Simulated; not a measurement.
# Bands by layer and vacuum level of the (100) face of CsCl-type YZn (slab Y4Zn3), part 2 of 3

Aim: the bands that angle-resolved photoemission would see on the (100) face of CsCl-type YZn (slab Y4Zn3), and the vacuum level.

DFT, PBEsol, plane-wave PAW, default files, scalar-relativistic.

So far. Step 2 (The crystal that the slab is cut from): At -2.0 GPa the cell is away from the equilibrium volume of this level: left free, it would shrink.

## Step 4: Layer-resolved bands, DOS and potential (continued)

A(k,E), total over k along the path and E. Zero: Fermi level.

Ten even steps from '_' (0.2 eV⁻¹) to '@' (16.5 eV⁻¹), each cell a mean:
```
..........::--::......................::::::::::::--........
........______..::..__________........::::::::::--::........
__..............::::::::::::::::::::------::::::..______..__
__________..::--======++++++==----::::::::----......________
______....::----::................______..__..::::__________
........----::________________....______________..::..__....
....--==--....____________________....__________....::--....
------..__________________________....____________..::------
....________________________________....________....____....
..____________________________________....______..________..
____________________________________________________________
____________________________________________________..______
........____________________________________................
______....____________________________..::::::::....________
__________..__________________________..____________________
____________..______________________..______________________
______________..__________________..________________________
______________......__________......________________________
............................................................
####################%%%%%%%%%%##############################
%%%%%%@@@@@@@@@@@@@@@@@@@@@@@@@@@@@@@@@@@@@@@@@@@@@@@@%%%%%%
............................................................
```
Columns: k along the path (Å⁻¹) from 0 to 3.01; rows upwards: E (eV) from -7.7 to 1.40.

A(k,E), top over k along the path and E. Zero: Fermi level.

Ten even steps from '_' (0.1 eV⁻¹) to '@' (5.7 eV⁻¹), each cell a mean:
```
..........::--::..............................::::--::......
........____....::..____________........::::::::--::::......
____....::......::::..........::::------::::::::..__________
__________..::::--====++++++==----::::::::----::____________
__________..----::..............______________..::__________
....__..::--::________________....______________..::..____..
....--==::......__________________....____________..::::....
----::..________________________......____________..::------
..__________________________________....________....______..
..______________________________________......____________..
____________________________________________________________
____________________________________________________________
____..__________________________________________........____
______....______________________________..::::....__________
__________..__________________________..____________________
____________..______________________..______________________
______________..__________________..________________________
________________......________....__________________________
......__________..................____________________......
####****************************************************####
%%%%%%@@@@@@@@@@@@@@@@@@@@@@@@@@@@@@@@@@@@@@@@@@@@@@@@%%%%%%
............................................................
```
Columns: k along the path (Å⁻¹) from 0 to 3.01; rows upwards: E (eV) from -7.7 to 1.40.

A(k,E), middle over k along the path and E. Zero: Fermi level.

Values in eV⁻¹, 12 rows by 16 columns, each cell a mean:
```
0.43 0.32 0.27 0.32 0.35 0.43 0.49 0.49 0.44 0.40 0.59 0.68 0.51 0.37 0.31 0.43
0.42 0.26 0.25 0.45 0.79 0.65 0.55 0.59 0.69 0.69 0.69 0.74 0.57 0.30 0.25 0.42
0.87 0.62 0.71 0.99 0.57 0.43 0.45 0.45 0.47 0.27 0.23 0.22 0.36 0.36 0.48 0.85
0.59 0.99 0.92 0.32 0.12 0.09 0.09 0.09 0.17 0.54 0.44 0.38 0.47 0.73 1.00 0.61
0.79 0.39 0.12 0.14 0.16 0.15 0.17 0.16 0.16 0.25 0.23 0.14 0.15 0.40 0.48 0.79
0.36 0.30 0.08 0.05 0.11 0.15 0.08 0.12 0.15 0.06 0.28 0.25 0.38 0.24 0.33 0.36
0.29 0.40 0.44 0.11 0.06 0.09 0.16 0.13 0.06 0.07 0.20 0.53 0.54 0.64 0.42 0.29
0.24 0.34 0.44 0.50 0.31 0.11 0.08 0.09 0.20 0.48 0.72 0.78 0.59 0.38 0.29 0.24
0.10 0.11 0.25 0.39 0.34 0.46 0.45 0.46 0.41 0.34 0.31 0.13 0.12 0.11 0.10 0.10
0.26 0.26 0.26 0.41 0.55 0.34 0.32 0.33 0.45 0.51 0.26 0.25 0.25 0.25 0.26 0.26
3.59 3.63 3.68 3.70 3.79 3.97 3.92 3.95 3.86 3.61 3.56 3.55 3.60 3.64 3.62 3.59
2.06 2.04 2.00 2.00 2.05 2.14 2.22 2.17 2.11 2.10 2.12 2.13 2.08 2.03 2.04 2.06
```
Columns: k along the path (Å⁻¹) from 0 to 3.01; rows upwards: E (eV) from -7.7 to 1.40.

Peaks of A(k,E) at the labelled points: for each region the eleven nearest the zero at most, each over 6 % of that point's highest, and the highest may be left out; weight and spread sum the levels within three half widths or 0.3 eV, so near peaks share levels. Peaks of the spectral function, the first 40 of 67 rows:

| point | weight on | E (eV) | A (1/eV) | weight near the peak | rms spread of levels (eV) |
| --- | --- | --- | --- | --- | --- |
| M | total | -6.98 | 23.79 | 15 | 0.116 |
| M | total | -3.9 | 2.552 | 2 | 0.204 |
| M | total | -3.5 | 2.587 | 2 | 0.204 |
| M | total | -2.54 | 2.656 | 1 | 0 |
| M | total | -1.86 | 6.197 | 5 | 0.164 |
| M | total | -1.54 | 5.988 | 5 | 0.164 |
| M | total | -0.7 | 4.649 | 2 | 0 |
| M | total | 0.24 | 2.556 | 1 | 0 |
| M | total | 0.96 | 4.367 | 2 | 0.037 |
| M | top | -6.98 | 7.845 | 4.926 | 0.115 |
| M | top | -3.9 | 0.53 | 0.528 | 0.194 |
| M | top | -3.5 | 0.851 | 0.528 | 0.194 |
| M | top | -2.54 | 0.892 | 0.346 | 0 |
| M | top | -1.54 | 2.197 | 1.599 | 0.164 |
| M | top | -0.7 | 0.916 | 0.367 | 0 |
| M | top | 0.24 | 0.72 | 0.275 | 0 |
| M | top | 0.98 | 1.53 | 0.695 | 0.036 |
| M | middle | -6.96 | 7.923 | 4.961 | 0.114 |
| M | middle | -3.9 | 0.73 | 0.368 | 0.142 |
| M | middle | -2.54 | 0.621 | 0.235 | 0 |
| M | middle | -1.88 | 1.605 | 0.848 | 0.109 |
| M | middle | -0.7 | 2.194 | 1.002 | 0 |
| M | middle | 0.24 | 0.782 | 0.319 | 0 |
| M | middle | 0.94 | 0.811 | 0.361 | 0.025 |
| Γ | total | -6.92 | 28.45 | 16 | 0.077 |
| Γ | total | -6.26 | 3.746 | 1 | 0 |
| Γ | total | -5.14 | 2.431 | 1 | 0 |
| Γ | total | -3.32 | 2.272 | 1 | 0 |
| Γ | total | -2.02 | 2.308 | 1 | 0 |
| Γ | total | -0.66 | 2.984 | 1 | 0 |
| Γ | total | -0.08 | 9.289 | 7 | 0.159 |
| Γ | total | 1.38 | 5.049 | 4 | 0.189 |
| Γ | top | -6.94 | 9.218 | 5.14 | 0.073 |
| Γ | top | -6.26 | 1.304 | 0.384 | 0 |
| Γ | top | -5.14 | 0.711 | 0.288 | 0 |
| Γ | top | -3.32 | 0.603 | 0.261 | 0 |
| Γ | top | -2.02 | 0.782 | 0.341 | 0 |
| Γ | top | -0.66 | 1.012 | 0.34 | 0 |
| Γ | top | 0 | 3.3 | 2.209 | 0.124 |
| Γ | top | 1.38 | 1.37 | 1.307 | 0.184 |

The DOS has structure finer than the step of the table below, so its rows give means over 1 eV, whole bins alone (the curve runs from -25.3 to 1.12 eV). Peaks (eV: height): total -22.6: 28.6, -7.0: 90.0; Zn 3d -7.0: 88.5; Y 4d -7.0: 0.933, -4.1: 1.74, -1.4: 4.58, 0.1: 7.61; Y 5s -5.7: 0.685, -4.8: 0.725, -2.5: 0.898, -1.4: 1.52; Zn 4s -5.7: 0.661, -4.1: 2.07.

* holds the states left over by the projection beside any projected weight of its own, shared among the starred shells. The DOS by E, zero at the Fermi level; means over each step; 7 of 8 lines; values in states/eV/cell:

| E (eV) | total | Zn 3d | Y 4d | Y 5s | Zn 4s | Y 5p* | Zn 4p* |
| --- | --- | --- | --- | --- | --- | --- | --- |
| -24 | 0.157 | 0 | 6.9e-4 | 3.5e-4 | 7.5e-4 | 0 | 0 |
| -23 | 20.3 | 0.0110 | 0.108 | 0.0558 | 0.0675 | 0 | 0 |
| -22 | 3.56 | 0.00209 | 0.0142 | 0.00689 | 0.00340 | 0 | 0 |
| -21 | 0 | 0 | 0 | 0 | 0 | 0 | 0 |
| -20 | 0 | 0 | 0 | 0 | 0 | 0 | 0 |
| -19 | 0 | 0 | 0 | 0 | 0 | 0 | 0 |
| -18 | 0 | 0 | 0 | 0 | 0 | 0 | 0 |
| -17 | 0 | 0 | 0 | 0 | 0 | 0 | 0 |
| -16 | 0 | 0 | 0 | 0 | 0 | 0 | 0 |
| -15 | 0 | 0 | 0 | 0 | 0 | 0 | 0 |
| -14 | 0 | 0 | 0 | 0 | 0 | 0 | 0 |
| -13 | 0 | 0 | 0 | 0 | 0 | 0 | 0 |
| -12 | 0 | 0 | 0 | 0 | 0 | 0 | 0 |
| -11 | 0 | 0 | 0 | 0 | 0 | 0 | 0 |
| -10 | 0 | 0 | 0 | 0 | 0 | 0 | 0 |
| -9 | 0 | 0 | 0 | 0 | 0 | 0 | 0 |
| -8 | 4.1e-4 | 4.0e-4 | 0 | 2.6e-6 | 0 | 0 | 0 |
| -7 | 30.1 | 29.5 | 0.294 | 0.164 | 0.114 | 0.0297 | 0.00699 |
| -6 | 0.956 | 0.0647 | 0.0378 | 0.443 | 0.389 | 0.0208 | 0.00128 |
| -5 | 1.84 | 0.0367 | 0.291 | 0.552 | 0.906 | 0.0538 | 0.00557 |
| -4 | 2.74 | 0.0628 | 1.12 | 0.202 | 1.28 | 0.0607 | 0.0130 |
| -3 | 0.924 | 0.00583 | 0.425 | 0.335 | 0.124 | 0.0215 | 0.0120 |
| -2 | 3.04 | 0.0258 | 1.63 | 0.998 | 0.145 | 0.148 | 0.0943 |
| -1 | 5.19 | 0.0489 | 3.47 | 0.900 | 0.136 | 0.377 | 0.263 |
| 0 | 7.41 | 0.0673 | 5.87 | 0.364 | 0.122 | 0.574 | 0.406 |

Sums over each group's atoms; a table of it gives point samples, which can step over narrow peaks. Table of DOS of the group by E, zero at the Fermi level; 7 of 15 lines; values in states/eV:

| E (eV) | middle: Zn 3d | layer 2: Zn 3d | other layers: Zn 3d | other layers: Y 4d | layer 1: Y 4d | layer 3: Y 4d | other layers: Y 5s |
| --- | --- | --- | --- | --- | --- | --- | --- |
| -24 | 0 | 0 | 0 | 0 | 0 | 0 | 0 |
| -23 | 6.4e-4 | 0.00467 | 0.00467 | 0.0509 | 0.0397 | 0.0112 | 0.0283 |
| -22 | 0 | 0 | 0 | 1.3e-5 | 3.3e-6 | 9.9e-6 | 5.0e-6 |
| -21 | 0 | 0 | 0 | 0 | 0 | 0 | 0 |
| -20 | 0 | 0 | 0 | 0 | 0 | 0 | 0 |
| -19 | 0 | 0 | 0 | 0 | 0 | 0 | 0 |
| -18 | 0 | 0 | 0 | 0 | 0 | 0 | 0 |
| -17 | 0 | 0 | 0 | 0 | 0 | 0 | 0 |
| -16 | 0 | 0 | 0 | 0 | 0 | 0 | 0 |
| -15 | 0 | 0 | 0 | 0 | 0 | 0 | 0 |
| -14 | 0 | 0 | 0 | 0 | 0 | 0 | 0 |
| -13 | 0 | 0 | 0 | 0 | 0 | 0 | 0 |
| -12 | 0 | 0 | 0 | 0 | 0 | 0 | 0 |
| -11 | 0 | 0 | 0 | 0 | 0 | 0 | 0 |
| -10 | 0 | 0 | 0 | 0 | 0 | 0 | 0 |
| -9 | 0 | 0 | 0 | 0 | 0 | 0 | 0 |
| -8 | 0 | 0 | 0 | 0 | 0 | 0 | 0 |
| -7 | 20.7 | 24.9 | 24.9 | 0.381 | 0.148 | 0.232 | 0.121 |
| -6 | 0.00740 | 0.00641 | 0.00641 | 0.0123 | 0.00673 | 0.00558 | 0.200 |
| -5 | 0.0131 | 0.0101 | 0.0101 | 0.108 | 0.0514 | 0.0565 | 0.277 |
| -4 | 0.0403 | 0.0274 | 0.0274 | 0.811 | 0.242 | 0.569 | 0.0737 |
| -3 | 0.00116 | 0.00118 | 0.00118 | 0.218 | 0.0796 | 0.138 | 0.193 |
| -2 | 0.00993 | 0.00773 | 0.00773 | 0.649 | 0.308 | 0.341 | 0.515 |
| -1 | 0.0153 | 0.0179 | 0.0179 | 1.68 | 0.840 | 0.837 | 0.425 |
| 0 | 0.0276 | 0.0346 | 0.0346 | 3.55 | 1.90 | 1.65 | 0.191 |

Simulated valence spectra by photon energy, shown to 13 eV, since a deeper line would dwarf them at some energies; the 100 % can be that line's tail at the edge; this run's widths, added to any smearing of the DOS itself: Gaussian 0.45 eV, Lorentzian 0.1 eV. Intensity against binding energy, zero at the Fermi level; values in % of the maximum within 13 eV:

| binding energy (eV) | 21.2 eV | 60 eV | 150 eV | 1486.7 eV | 8047.8 eV |
| --- | --- | --- | --- | --- | --- |
| -1 | 1.18 | 0.0265 | 0.0298 | 0.0716 | 0.255 |
| 0 | 62.7 | 0.475 | 0.670 | 2.60 | 7.29 |
| 1 | 77.5 | 0.631 | 0.852 | 3.52 | 16.1 |
| 2 | 34.1 | 0.369 | 0.441 | 1.90 | 14.1 |
| 3 | 10.4 | 0.172 | 0.193 | 0.722 | 6.13 |
| 4 | 28.6 | 0.572 | 0.627 | 2.58 | 25.9 |
| 5 | 7.10 | 0.544 | 0.523 | 1.60 | 20.2 |
| 6 | 2.84 | 1.72 | 1.72 | 2.21 | 11.8 |
| 7 | 96.2 | 96.3 | 96.1 | 96.0 | 95.8 |
| 8 | 1.29 | 1.19 | 1.19 | 1.20 | 1.36 |
| 9 | 0.341 | 0.271 | 0.270 | 0.282 | 0.416 |
| 10 | 0.173 | 0.121 | 0.120 | 0.133 | 0.257 |
| 11 | 0.109 | 0.0687 | 0.0681 | 0.0816 | 0.209 |
| 12 | - | 0.0448 | 0.0441 | 0.0592 | 0.199 |

Maxima picked by a test of local sharpness, so broad peaks and shoulders can be missing; peaks within 0.45 eV of a curve's cut are left out. Valence peaks, by row:

| photon energy (eV) | binding energy (eV) | height (% of the maximum within 13 eV) | main shell | its share (%) |
| --- | --- | --- | --- | --- |
| 21.2 | 6.95 | 100 | Zn 3d | 89.86 |
| 21.2 | 4.05 | 29.22 | Y 4d | 98.28 |
| 21.2 | 1.3 | 86.42 | Y 4d | 99.15 |
| 21.2 | 0.25 | 87 | Y 4d | 99.19 |
| 60 | 23.1 | 11.05 | Y 4p | 99.54 |
| 60 | 6.95 | 100 | Zn 3d | 99.92 |
| 150 | 23.05 | 5.307 | Y 4p | 98.98 |
| 150 | 6.95 | 100 | Zn 3d | 99.9 |
| 1487 | 22.75 | 87.78 | Y 4p | 99.77 |
| 1487 | 6.95 | 100 | Zn 3d | 99.4 |
| 1487 | 1.35 | 4 | Y 4d | 77.98 |
| 8048 | 22.75 | 836.6 | Y 4p | 99.79 |
| 8048 | 6.95 | 100 | Zn 3d | 94.88 |
| 8048 | 4.25 | 30.12 | Zn 4s | 82.13 |
| 8048 | 1.45 | 20.37 | Y 5s | 59.96 |

The planar mean, electrostatic potential oscillates, so the rows of the table below give means over windows of 0.5 Å about each position, cut where the curve ends. Its maxima inside the range that stand out by 2 % of the span (Å: eV): 7.70: -4.86, 9.03: -3.08, 11.10: -2.96, 12.58: -2.96, 14.65: -3.08, 15.98: -4.86. Its minima: 6.66: -11.6, 8.29: -6.00, 10.06: -11.5, 11.84: -5.66, 13.62: -11.5, 15.39: -6.00, 17.02: -11.6.

From the Fermi level. The planar mean, electrostatic potential by z; means over each step:

z (Å), planar mean, electrostatic potential (eV) and a bar from the least value:
```
      0.0        3.1 ##############################
      0.5        3.1 ##############################
      1.0        3.1 ##############################
      1.5        3.1 ##############################
      2.0        3.1 ##############################
      2.5        3.1 ##############################
      3.0        3.1 ##############################
      3.5        3.0 ##############################
      4.0        2.9 ##############################
      4.5        2.5 #############################
      5.0        1.7 ###########################
      5.5       -0.2 #######################
      6.0       -5.2 #############
      6.5      -10.6 #
      7.0      -10.1 ##
      7.5       -5.7 ############
      8.0       -5.6 ############
      8.5       -5.3 ############
      9.0       -3.6 ################
      9.5       -7.1 #########
     10.0      -11.1 
     10.5       -8.4 ######
     11.0       -3.6 ################
     11.5       -4.6 ##############
     12.0       -5.2 #############
     12.5       -3.5 ################
     13.0       -6.3 ##########
     13.5      -10.9 #
     14.0       -9.1 #####
     14.5       -4.0 ###############
     15.0       -4.5 ##############
     15.5       -5.8 ###########
     16.0       -5.2 #############
     16.5       -8.4 ######
     17.0      -11.2 
     17.5       -7.6 ########
     18.0       -1.5 ####################
     18.5        1.2 ##########################
     19.0        2.3 ############################
     19.5        2.8 #############################
     20.0        3.0 ##############################
     20.5        3.1 ##############################
     21.0        3.1 ##############################
     21.5        3.1 ##############################
     22.0        3.1 ##############################
     22.5        3.1 ##############################
     23.0        3.1 ##############################
     23.5        3.1 ##############################
```

The intensity has structure finer than the step of the table below, so its rows give means over 1 eV, whole bins alone (the curve runs from -25.3 to 1.43 eV). Peaks (eV: height): Y L-beta2 -1.0: 100.0; Zn L-alpha -7.0: 99.4.

Shapes are the site's partial DOS without matrix elements, which overweights lines from ligand s bands. The intensity by emission energy less the core level's binding energy, zero at the Fermi level; means over each step; values in % of the unpolarised maximum:

| emission energy less the core level's binding energy (eV) | Y L-beta2 | Zn L-alpha |
| --- | --- | --- |
| -24 | 1.08 | 0.0510 |
| -23 | 2.13 | 0.0788 |
| -22 | 1.43 | 0.0703 |
| -21 | 0.672 | 0.0678 |
| -20 | 0.492 | 0.0771 |
| -19 | 0.459 | 0.0899 |
| -18 | 0.474 | 0.107 |
| -17 | 0.516 | 0.129 |
| -16 | 0.578 | 0.159 |
| -15 | 0.664 | 0.201 |
| -14 | 0.778 | 0.262 |
| -13 | 0.932 | 0.356 |
| -12 | 1.15 | 0.512 |
| -11 | 1.46 | 0.800 |
| -10 | 1.96 | 1.42 |
| -9 | 2.89 | 3.26 |
| -8 | 5.28 | 14.4 |
| -7 | 9.81 | 74.6 |
| -6 | 11.8 | 18.7 |
| -5 | 21.5 | 3.82 |
| -4 | 34.7 | 1.73 |
| -3 | 40.3 | 0.916 |
| -2 | 69.8 | 0.647 |
| -1 | 97.6 | 0.540 |
| 0 | 72.0 | 0.391 |

Shapes are the site's partial DOS without matrix elements, which overweights lines from ligand s bands. Emission peaks, by row:

| line | energy (eV) | height (%) |
| --- | --- | --- |
| Y L-beta2 | -1 | 100 |
| Zn L-alpha | -6.95 | 100 |

The spectra weight each projected shell by its atomic cross section (Dirac–Hartree–Slater) and angular factor, for unpolarised light with the analyser at 54.7° from the beam. Broadening, on top of any smearing of the DOS itself: a Gaussian of 0.45 eV and a Lorentzian of 0.1 eV plus 0 times the binding energy (full widths), Fermi edge at 300 K. Each atom is damped by exp[−depth/(λ cos θ)], θ = 30° from the normal, λ from the universal curve. Curves are cut 10 eV under the photon energy, above any shell that the free atom's threshold puts out of reach, or at the lower edge of the window: 11.2 eV at 21.2 eV, 25.3 eV at 60 eV, 25.3 eV at 150 eV, 25.3 eV at 1486.7 eV and 25.3 eV at 8047.8 eV. A star in tables and legends marks shells that hold the states left over by the projection (2.0 % of the filled ones), a stand-in for orbitals that the files don't project on. Dipole terms alone, which is rough above 3 keV; no background, satellites or final-state effects.

How the area divides among the shells (%):

| shell | 21.2 eV | 60 eV | 150 eV | 1486.7 eV | 8047.8 eV |
| --- | --- | --- | --- | --- | --- |
| Y 5s | 0.2 | 0.3 | 0.2 | 0.8 | 3.1 |
| Y 4p | 0.0 | 14.4 | 7.9 | 55.9 | 85.3 |
| Y 4d | 77.7 | 1.4 | 2.5 | 4.5 | 1.2 |
| Zn 4s | 0.1 | 0.4 | 0.3 | 1.5 | 4.5 |
| Zn 3d | 21.6 | 83.4 | 89.1 | 37.2 | 5.7 |

Cross sections used, in Mb an electron:

| shell | 21.2 eV | 60 eV | 150 eV | 1486.7 eV | 8047.8 eV |
| --- | --- | --- | --- | --- | --- |
| Y 5s | 0.034 | 0.025 | 0.0081 | 2.0e-4 | 6.6e-6 |
| Y 4p | - | 0.17 | 0.051 | 0.0021 | 2.9e-5 |
| Y 4d | 4.2 | 0.040 | 0.040 | 4.0e-4 | 1.0e-6 |
| Zn 4s | 0.018 | 0.040 | 0.016 | 4.0e-4 | 1.1e-5 |
| Zn 3d | 0.39 | 0.93 | 0.51 | 0.0011 | 1.5e-6 |

Measured cost: 11 s on 4 threads of Arm Neoverse V2, shared host (SCF, states at listed k-points, fields at the nuclei and DOS, PBEsol, Y4Zn3, 7 atoms, k-mesh 10×10×1, cutoff 420 eV).

(Part 2 of 3 ends here.)

[Logs are printed without paths, hosts, clocks, repeated set-up lines and the standing remarks that a program may print on its own settings, such as how far it seeks lower states.]

[Hosts, paths, dates, database ids (printed as entryN), source tags and the programs' standing remarks are cut or masked in the printed files.]

[Maps of the electrostatic potential energy from the program leave out the sawtooth potential of an applied field or a dipole correction, so their vacuum need not be flat; work functions include it.]
